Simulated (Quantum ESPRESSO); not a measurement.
# ZnSe (Stilleite): converging a phonon run, part 6 of 7

Aim: how the phonons of ZnSe (Stilleite) move with one setting, and at what cost.

Quantum ESPRESSO 7.5; DFT LDA, scalar-relativistic, plane waves, PseudoDojo norm-conserving pseudopotentials.

So far. Step 41 (Zone-centre response, ecutrho 1032 Ry): The highest optical mode without the LO-TO term lies at 219.3 cm⁻¹, +0.0 from the run before. Step 42 (The series together: ecutrho/ecutwfc): The optical modes lie up to 0.0 cm⁻¹ from the reference run of the series, and 0.04 cm⁻¹ in the run next to it. These are the frequencies of ph.x before the sum rule. The relaxed cell has a = 5.567 Å (conventional setting).

## (43) Self-consistent run for the response, conv_thr 0.0001 Ry

The input, scf.in:

```
&control
   calculation = 'scf'
   prefix = 'x'
   outdir = './tmp'
   pseudo_dir = './pseudo'
   tprnfor = .true.
   tstress = .true.
/
&system
   ibrav = 0
   nat = 2
   ntyp = 2
   ecutwfc = 86.0
   occupations = 'fixed'
   nbnd = 20
/
&electrons
   conv_thr = 1.0d-04
   mixing_beta = 0.7
   electron_maxstep = 100
/
ATOMIC_SPECIES
 Zn     65.3800  Zn.upf
 Se     78.9710  Se.upf
CELL_PARAMETERS angstrom
    -2.783292649    0.000000000    2.783292649
     0.000000000    2.783292649    2.783292649
    -2.783292649    2.783292649    0.000000000
ATOMIC_POSITIONS crystal
 Zn     0.000000000   0.000000000   0.000000000
 Se     0.250000000   0.250000000   0.250000000
K_POINTS automatic
 8 8 8 0 0 0
```

Started as:

```console
OMP_NUM_THREADS=1 mpirun -n 4 pw.x -nk 4 -in scf.in > scf.out
```

Output:

```text
[banners, grids, parts of the stress and lines that vanish by symmetry left out]
[banner, memory and clock lines left out]
Program PWSCF v.7.5

[...]
kinetic-energy cutoff     =      86.0000  Ry
     charge density cutoff     =     344.0000  Ry
     scf convergence threshold =      1.0E-04
[...]
Exchange-correlation= SLA  PW   NOGX NOGC
                           (   1   4   0   0   0   0   0)
[...]
24 Sym. Ops. (no inversion) found
[...]
number of k points=    29
[...]
End of self-consistent calculation
[...]
highest occupied, lowest unoccupied level (ev):     8.9035   10.1602
!    total energy              =    -660.30399008 Ry
[...]
convergence has been achieved in   4 iterations
[...]
atom    1 type  1   force =     0.00000000    0.00000000   -0.00000000
     atom    2 type  2   force =    -0.00000000   -0.00000000    0.00000000
     Total force =     0.000000     Total SCF correction =     0.000000
[...]
total   stress  (Ry/bohr**3)                   (kbar)     P=        5.64
[...]
XML data file, charge density, pseudopotentials, collected wavefunctions
```

Wall time 7.2 s (4 MPI ranks of Arm Neoverse V1, shared host); 29 s of CPU time.

## (44) Zone-centre response, conv_thr 0.0001 Ry

A loose ground state leaves noise in the wavefunctions that the response inherits.

It starts from a fresh copy of the ground state of step 43.

The input, ph.in:

```
phonons
&inputph
   prefix = 'x'
   outdir = './tmp'
   fildyn = 's.dyn'
   tr2_ph = 1.0d-18
   epsil = .true.
/
0.000000000000 0.000000000000 0.000000000000
```

Started as:

```console
OMP_NUM_THREADS=1 mpirun -n 4 ph.x -nk 4 -in ph.in > ph.out
```

Output:

```text
[banners, grids, parts of the stress and lines that vanish by symmetry left out]
[banner, memory and clock lines left out]
Program PHONON v.7.5

[...]
Exchange-correlation= PW
                           (   1   4   0   0   0   0   0)
[...]
kinetic-energy cut-off    =      86.0000  Ry
     charge density cut-off    =     344.0000  Ry
     convergence threshold     =      1.0E-18
[...]
Exchange-correlation= PW
                           (   1   4   0   0   0   0   0)
[...]
q = (   0.0000000   0.0000000   0.0000000 )
     25 Sym.Ops. (with q -> -q+G )
     G cutoff =  482.1078  (  31283 G-vectors)     FFT grid: ( 45, 45, 45)
     number of k points=    29
[...]
Mode symmetry, T_d (-43m)  point group:
[...]
Dielectric constant
[...]
End of electric fields calculation
          Dielectric constant in cartesian axis
          (       8.255092293       0.000000000       0.000000000 )
          (       0.000000000       8.255092293      -0.000000000 )
          (       0.000000000      -0.000000000       8.255092293 )
          Effective charges (d Force / dE) in cartesian axis without acoustic sum rule applied (asr)
           atom    1  Zn    Mean Z*:        1.96631
      Ex  (        1.96631        0.00000        0.00000 )
      Ey  (        0.00000        1.96631       -0.00000 )
      Ez  (        0.00000       -0.00000        1.96631 )
           atom    2  Se    Mean Z*:       -1.99717
      Ex  (       -1.99717       -0.00000       -0.00000 )
      Ey  (       -0.00000       -1.99717       -0.00000 )
      Ez  (       -0.00000       -0.00000       -1.99717 )
          Effective charges Sum: Mean:       -0.03086
[...]
Effective charges (d Force / dE) in cartesian axis with asr applied:
           atom    1  Zn    Mean Z*:        1.98174
[...]
atom    2  Se    Mean Z*:       -1.98174
[...]
Representation #   1 modes #   1   2   3
[...]
iter #   3   av.it.:  16.2
      thresh= 1.075E-04 alpha_mix =  0.700 |ddv_scf|^2 =  7.140E-10
```

Run time: 3.7 min. Hardware: 4 MPI ranks.

The run was cut off at its time limit.

## (45) Ground state, conv_thr 1e-06 Ry

scf.in, as its differences from that of step 43:

```diff
@@ -17,3 +17,3 @@
 &electrons
-   conv_thr = 1.0d-04
+   conv_thr = 1.0d-06
    mixing_beta = 0.7
```

Started as:

```console
OMP_NUM_THREADS=1 mpirun -n 4 pw.x -nk 4 -in scf.in > scf.out
```

Output:

```text
[banners, grids, parts of the stress and lines that vanish by symmetry left out]
[banner, memory and clock lines left out]
Program PWSCF v.7.5

[...]
kinetic-energy cutoff     =      86.0000  Ry
     charge density cutoff     =     344.0000  Ry
     scf convergence threshold =      1.0E-06
[...]
Exchange-correlation= SLA  PW   NOGX NOGC
                           (   1   4   0   0   0   0   0)
[...]
24 Sym. Ops. (no inversion) found
[...]
number of k points=    29
[...]
End of self-consistent calculation
[...]
highest occupied, lowest unoccupied level (ev):     8.9172   10.1665
!    total energy              =    -660.30400297 Ry
[...]
convergence has been achieved in   6 iterations
[...]
atom    1 type  1   force =     0.00000000   -0.00000000    0.00000000
     atom    2 type  2   force =     0.00000000   -0.00000000    0.00000000
     Total force =     0.000000     Total SCF correction =     0.000000
[...]
total   stress  (Ry/bohr**3)                   (kbar)     P=        0.93
[...]
XML data file, charge density, pseudopotentials, collected wavefunctions
```

It took 9.4 s on 4 MPI ranks; 37 s of CPU time.

## (46) Linear response at Γ, conv_thr 1e-06 Ry

It starts from a fresh copy of the ground state of step 45.

ph.in is that of step 44.

Started as:

```console
OMP_NUM_THREADS=1 mpirun -n 4 ph.x -nk 4 -in ph.in > ph.out
```

Output:

```text
[banners, grids, parts of the stress and lines that vanish by symmetry left out]
[banner, memory and clock lines left out]
Program PHONON v.7.5

[...]
Exchange-correlation= PW
                           (   1   4   0   0   0   0   0)
[...]
kinetic-energy cut-off    =      86.0000  Ry
     charge density cut-off    =     344.0000  Ry
     convergence threshold     =      1.0E-18
[...]
Exchange-correlation= PW
                           (   1   4   0   0   0   0   0)
[...]
q = (   0.0000000   0.0000000   0.0000000 )
     25 Sym.Ops. (with q -> -q+G )
     G cutoff =  482.1078  (  31283 G-vectors)     FFT grid: ( 45, 45, 45)
     number of k points=    29
[...]
Mode symmetry, T_d (-43m)  point group:
[...]
Dielectric constant
[...]
End of electric fields calculation
          Dielectric constant in cartesian axis
          (       8.349993265       0.000000000      -0.000000000 )
          (      -0.000000000       8.349993265      -0.000000000 )
          (      -0.000000000      -0.000000000       8.349993265 )
          Effective charges (d Force / dE) in cartesian axis without acoustic sum rule applied (asr)
           atom    1  Zn    Mean Z*:        1.98181
      Ex  (        1.98181        0.00000       -0.00000 )
      Ey  (        0.00000        1.98181        0.00000 )
      Ez  (       -0.00000        0.00000        1.98181 )
           atom    2  Se    Mean Z*:       -2.03127
      Ex  (       -2.03127        0.00000       -0.00000 )
      Ey  (        0.00000       -2.03127       -0.00000 )
      Ez  (       -0.00000        0.00000       -2.03127 )
          Effective charges Sum: Mean:       -0.04946
[...]
Effective charges (d Force / dE) in cartesian axis with asr applied:
           atom    1  Zn    Mean Z*:        2.00654
[...]
atom    2  Se    Mean Z*:       -2.00654
[...]
Representation #   1 modes #   1   2   3
[...]
[... iterations left out ...]
      iter #   5   av.it.:  16.8
      thresh= 3.240E-07 alpha_mix =  0.700 |ddv_scf|^2 =  3.091E-13
```

Elapsed: 4.2 min, on 4 MPI ranks.

The run was cut off at its time limit.

## (47) Ground state, conv_thr 1e-08 Ry

scf.in, as its differences from that of step 45:

```diff
@@ -17,3 +17,3 @@
 &electrons
-   conv_thr = 1.0d-06
+   conv_thr = 1.0d-08
    mixing_beta = 0.7
```

Started as:

```console
OMP_NUM_THREADS=1 mpirun -n 4 pw.x -nk 4 -in scf.in > scf.out
```

Output:

```text
[banners, grids, parts of the stress and lines that vanish by symmetry left out]
[banner, memory and clock lines left out]
Program PWSCF v.7.5

[...]
kinetic-energy cutoff     =      86.0000  Ry
     charge density cutoff     =     344.0000  Ry
     scf convergence threshold =      1.0E-08
[...]
Exchange-correlation= SLA  PW   NOGX NOGC
                           (   1   4   0   0   0   0   0)
[...]
24 Sym. Ops. (no inversion) found
[...]
number of k points=    29
[...]
End of self-consistent calculation
[...]
highest occupied, lowest unoccupied level (ev):     8.9168   10.1664
!    total energy              =    -660.30400314 Ry
[...]
convergence has been achieved in   8 iterations
[...]
atom    1 type  1   force =     0.00000000    0.00000000    0.00000000
     atom    2 type  2   force =     0.00000000    0.00000000    0.00000000
     Total force =     0.000000     Total SCF correction =     0.000000
[...]
total   stress  (Ry/bohr**3)                   (kbar)     P=        0.03
[...]
XML data file, charge density, pseudopotentials, collected wavefunctions
```

Elapsed: 12 s, on 4 MPI ranks; 46 s of CPU time.

## (48) Linear response at Γ, conv_thr 1e-08 Ry

It starts from a fresh copy of the ground state of step 47.

ph.in is that of step 46.

Started as:

```console
OMP_NUM_THREADS=1 mpirun -n 4 ph.x -nk 4 -in ph.in > ph.out
```

Output:

```text
[banners, grids, parts of the stress and lines that vanish by symmetry left out]
[banner, memory and clock lines left out]
Program PHONON v.7.5

[...]
Exchange-correlation= PW
                           (   1   4   0   0   0   0   0)
[...]
kinetic-energy cut-off    =      86.0000  Ry
     charge density cut-off    =     344.0000  Ry
     convergence threshold     =      1.0E-18
[...]
Exchange-correlation= PW
                           (   1   4   0   0   0   0   0)
[...]
q = (   0.0000000   0.0000000   0.0000000 )
     25 Sym.Ops. (with q -> -q+G )
     G cutoff =  482.1078  (  31283 G-vectors)     FFT grid: ( 45, 45, 45)
     number of k points=    29
[...]
Mode symmetry, T_d (-43m)  point group:
[...]
Dielectric constant
[...]
End of electric fields calculation
          Dielectric constant in cartesian axis
          (       8.347762869       0.000000000      -0.000000000 )
          (       0.000000000       8.347762869       0.000000000 )
          (       0.000000000       0.000000000       8.347762869 )
          Effective charges (d Force / dE) in cartesian axis without acoustic sum rule applied (asr)
           atom    1  Zn    Mean Z*:        1.97898
      Ex  (        1.97898        0.00000        0.00000 )
      Ey  (        0.00000        1.97898       -0.00000 )
      Ez  (        0.00000       -0.00000        1.97898 )
           atom    2  Se    Mean Z*:       -2.03012
      Ex  (       -2.03012        0.00000        0.00000 )
      Ey  (        0.00000       -2.03012       -0.00000 )
      Ez  (        0.00000       -0.00000       -2.03012 )
          Effective charges Sum: Mean:       -0.05114
[...]
Effective charges (d Force / dE) in cartesian axis with asr applied:
           atom    1  Zn    Mean Z*:        2.00455
[...]
atom    2  Se    Mean Z*:       -2.00455
[...]
Representation #   1 modes #   1   2   3
[...]
[... iterations left out ...]
      iter #   7   av.it.:  16.8
      thresh= 6.016E-09 alpha_mix =  0.700 |ddv_scf|^2 =  7.609E-17
```

The job ended after 4.9 min (4 MPI ranks).

The run was cut off at its time limit.

## (49) Self-consistent run for the response, conv_thr 1e-10 Ry

scf.in, as its differences from that of step 47:

```diff
@@ -17,3 +17,3 @@
 &electrons
-   conv_thr = 1.0d-08
+   conv_thr = 1.0d-10
    mixing_beta = 0.7
```

Started as:

```console
OMP_NUM_THREADS=1 mpirun -n 4 pw.x -nk 4 -in scf.in > scf.out
```

Output:

```text
[banners, grids, parts of the stress and lines that vanish by symmetry left out]
[banner, memory and clock lines left out]
Program PWSCF v.7.5

[...]
kinetic-energy cutoff     =      86.0000  Ry
     charge density cutoff     =     344.0000  Ry
     scf convergence threshold =      1.0E-10
[...]
Exchange-correlation= SLA  PW   NOGX NOGC
                           (   1   4   0   0   0   0   0)
[...]
24 Sym. Ops. (no inversion) found
[...]
number of k points=    29
[...]
End of self-consistent calculation
[...]
highest occupied, lowest unoccupied level (ev):     8.9168   10.1664
!    total energy              =    -660.30400314 Ry
[...]
convergence has been achieved in   8 iterations
[...]
atom    1 type  1   force =     0.00000000    0.00000000    0.00000000
     atom    2 type  2   force =     0.00000000    0.00000000    0.00000000
     Total force =     0.000000     Total SCF correction =     0.000000
[...]
total   stress  (Ry/bohr**3)                   (kbar)     P=        0.03
[...]
XML data file, charge density, pseudopotentials, collected wavefunctions
```

It took 12 s on 4 MPI ranks.

## (50) Zone-centre response, conv_thr 1e-10 Ry

It starts from a fresh copy of the ground state of step 49.

ph.in is that of step 48.

Started as:

```console
OMP_NUM_THREADS=1 mpirun -n 4 ph.x -nk 4 -in ph.in > ph.out
```

Output:

```text
[banners, grids, parts of the stress and lines that vanish by symmetry left out]
[banner, memory and clock lines left out]
Program PHONON v.7.5

[...]
Exchange-correlation= PW
                           (   1   4   0   0   0   0   0)
[...]
kinetic-energy cut-off    =      86.0000  Ry
     charge density cut-off    =     344.0000  Ry
     convergence threshold     =      1.0E-18
[...]
Exchange-correlation= PW
                           (   1   4   0   0   0   0   0)
[...]
q = (   0.0000000   0.0000000   0.0000000 )
     25 Sym.Ops. (with q -> -q+G )
     G cutoff =  482.1078  (  31283 G-vectors)     FFT grid: ( 45, 45, 45)
     number of k points=    29
[...]
Mode symmetry, T_d (-43m)  point group:
[...]
Dielectric constant
[...]
End of electric fields calculation
          Dielectric constant in cartesian axis
          (       8.347762869       0.000000000      -0.000000000 )
          (       0.000000000       8.347762869       0.000000000 )
          (       0.000000000       0.000000000       8.347762869 )
          Effective charges (d Force / dE) in cartesian axis without acoustic sum rule applied (asr)
           atom    1  Zn    Mean Z*:        1.97898
      Ex  (        1.97898        0.00000        0.00000 )
      Ey  (        0.00000        1.97898       -0.00000 )
      Ez  (        0.00000       -0.00000        1.97898 )
           atom    2  Se    Mean Z*:       -2.03012
      Ex  (       -2.03012        0.00000        0.00000 )
      Ey  (        0.00000       -2.03012       -0.00000 )
      Ez  (        0.00000       -0.00000       -2.03012 )
          Effective charges Sum: Mean:       -0.05114
[...]
Effective charges (d Force / dE) in cartesian axis with asr applied:
           atom    1  Zn    Mean Z*:        2.00455
[...]
atom    2  Se    Mean Z*:       -2.00455
[...]
Representation #   1 modes #   1   2   3
[...]
End of self-consistent calculation
     Convergence has been achieved
     Representation #   2 modes #   4   5   6
[...]
iter #   3   av.it.:  16.8
      thresh= 9.214E-05 alpha_mix =  0.700 |ddv_scf|^2 =  2.802E-09
```

Wall time 6.1 min (4 MPI ranks).

The run was cut off at its time limit.

## (51) Ground state, conv_thr 1e-12 Ry

scf.in, as its differences from that of step 49:

```diff
@@ -17,3 +17,3 @@
 &electrons
-   conv_thr = 1.0d-10
+   conv_thr = 1.0d-12
    mixing_beta = 0.7
```

Started as:

```console
OMP_NUM_THREADS=1 mpirun -n 4 pw.x -nk 4 -in scf.in > scf.out
```

Output:

```text
[banners, grids, parts of the stress and lines that vanish by symmetry left out]
[banner, memory and clock lines left out]
Program PWSCF v.7.5

[...]
kinetic-energy cutoff     =      86.0000  Ry
     charge density cutoff     =     344.0000  Ry
     scf convergence threshold =      1.0E-12
[...]
Exchange-correlation= SLA  PW   NOGX NOGC
                           (   1   4   0   0   0   0   0)
[...]
24 Sym. Ops. (no inversion) found
[...]
number of k points=    29
[...]
End of self-consistent calculation
[...]
highest occupied, lowest unoccupied level (ev):     8.9168   10.1664
!    total energy              =    -660.30400314 Ry
[...]
convergence has been achieved in  11 iterations
[...]
atom    1 type  1   force =     0.00000000   -0.00000000   -0.00000000
     atom    2 type  2   force =     0.00000000    0.00000000    0.00000000
     Total force =     0.000000     Total SCF correction =     0.000000
[...]
total   stress  (Ry/bohr**3)                   (kbar)     P=       -0.00
[...]
XML data file, charge density, pseudopotentials, collected wavefunctions
```

Elapsed: 15 s, on 4 MPI ranks.

## (52) Zone-centre response, conv_thr 1e-12 Ry

It starts from a fresh copy of the ground state of step 51.

ph.in is that of step 50.

Started as:

```console
OMP_NUM_THREADS=1 mpirun -n 4 ph.x -nk 4 -in ph.in > ph.out
```

Output:

```text
[banners, grids, parts of the stress and lines that vanish by symmetry left out]
[banner, memory and clock lines left out]
Program PHONON v.7.5

[...]
Exchange-correlation= PW
                           (   1   4   0   0   0   0   0)
[...]
kinetic-energy cut-off    =      86.0000  Ry
     charge density cut-off    =     344.0000  Ry
     convergence threshold     =      1.0E-18
[...]
Exchange-correlation= PW
                           (   1   4   0   0   0   0   0)
[...]
q = (   0.0000000   0.0000000   0.0000000 )
     25 Sym.Ops. (with q -> -q+G )
     G cutoff =  482.1078  (  31283 G-vectors)     FFT grid: ( 45, 45, 45)
     number of k points=    29
[...]
Mode symmetry, T_d (-43m)  point group:
[...]
Dielectric constant
[...]
End of electric fields calculation
          Dielectric constant in cartesian axis
          (       8.347850934       0.000000000      -0.000000000 )
[...]
Ey  (       -0.00000        1.97893        0.00000 )
      Ez  (       -0.00000        0.00000        1.97893 )
           atom    2  Se    Mean Z*:       -2.03014
      Ex  (       -2.03014        0.00000        0.00000 )
      Ey  (        0.00000       -2.03014        0.00000 )
      Ez  (       -0.00000        0.00000       -2.03014 )
          Effective charges Sum: Mean:       -0.05121
[...]
Effective charges (d Force / dE) in cartesian axis with asr applied:
           atom    1  Zn    Mean Z*:        2.00453
[...]
atom    2  Se    Mean Z*:       -2.00453
[...]
q = (    0.000000000   0.000000000   0.000000000 )
[...]
freq (    1) =      -0.047023 [THz] =      -1.568519 [cm-1]
     freq (    2) =      -0.047023 [THz] =      -1.568519 [cm-1]
     freq (    3) =      -0.047023 [THz] =      -1.568519 [cm-1]
     freq (    4) =       6.574390 [THz] =     219.298054 [cm-1]
     freq (    5) =       6.574390 [THz] =     219.298054 [cm-1]
     freq (    6) =       6.574390 [THz] =     219.298054 [cm-1]
[...]
Mode symmetry, T_d (-43m)  point group:
     freq (   1-   3) =         -1.6  [cm-1]   --> T_2  G_15 P_4   I+R
     freq (   4-   6) =        219.3  [cm-1]   --> T_2  G_15 P_4   I+R
```

Elapsed: 7.7 min, on 4 MPI ranks.

The highest optical mode without the LO-TO term lies at 219.3 cm⁻¹; 26 response iterations.

## (53) Zone-centre response, tr2_ph 1e-08

tr2_ph bounds the squared change of the induced potential; errors in the frequencies go with its root.

It starts from a fresh copy of the ground state of step 51.

ph.in, as its differences from that of step 52:

```diff
@@ -5,3 +5,3 @@
    fildyn = 's.dyn'
-   tr2_ph = 1.0d-18
+   tr2_ph = 1.0d-08
    epsil = .true.
```

Output:

```text
[banners, grids, parts of the stress and lines that vanish by symmetry left out]
[banner, memory and clock lines left out]
Program PHONON v.7.5

[...]
Exchange-correlation= PW
                           (   1   4   0   0   0   0   0)
[...]
kinetic-energy cut-off    =      86.0000  Ry
     charge density cut-off    =     344.0000  Ry
     convergence threshold     =      1.0E-08
[...]
Exchange-correlation= PW
                           (   1   4   0   0   0   0   0)
[...]
q = (   0.0000000   0.0000000   0.0000000 )
     25 Sym.Ops. (with q -> -q+G )
     G cutoff =  482.1078  (  31283 G-vectors)     FFT grid: ( 45, 45, 45)
     number of k points=    29
[...]
Mode symmetry, T_d (-43m)  point group:
[...]
Dielectric constant
[...]
iter #   2   av.it.:  16.6
      thresh= 3.659E-05 alpha_mix =  0.700 |ddv_scf|^2 =  1.061E-08
```

Wall time 72 s (4 MPI ranks).

The run was cut off at its time limit.

(Part 6 of 7 ends here.)

[Host names and launcher messages were left out of these logs when they were recorded.]

[Logs are printed without paths, hosts, clocks, repeated set-up lines and the standing remarks that a program may print on its own settings, such as how far it seeks lower states.]

[Hosts, paths, dates, database ids (printed as entryN), source tags and the programs' standing remarks are cut or masked in the printed files.]
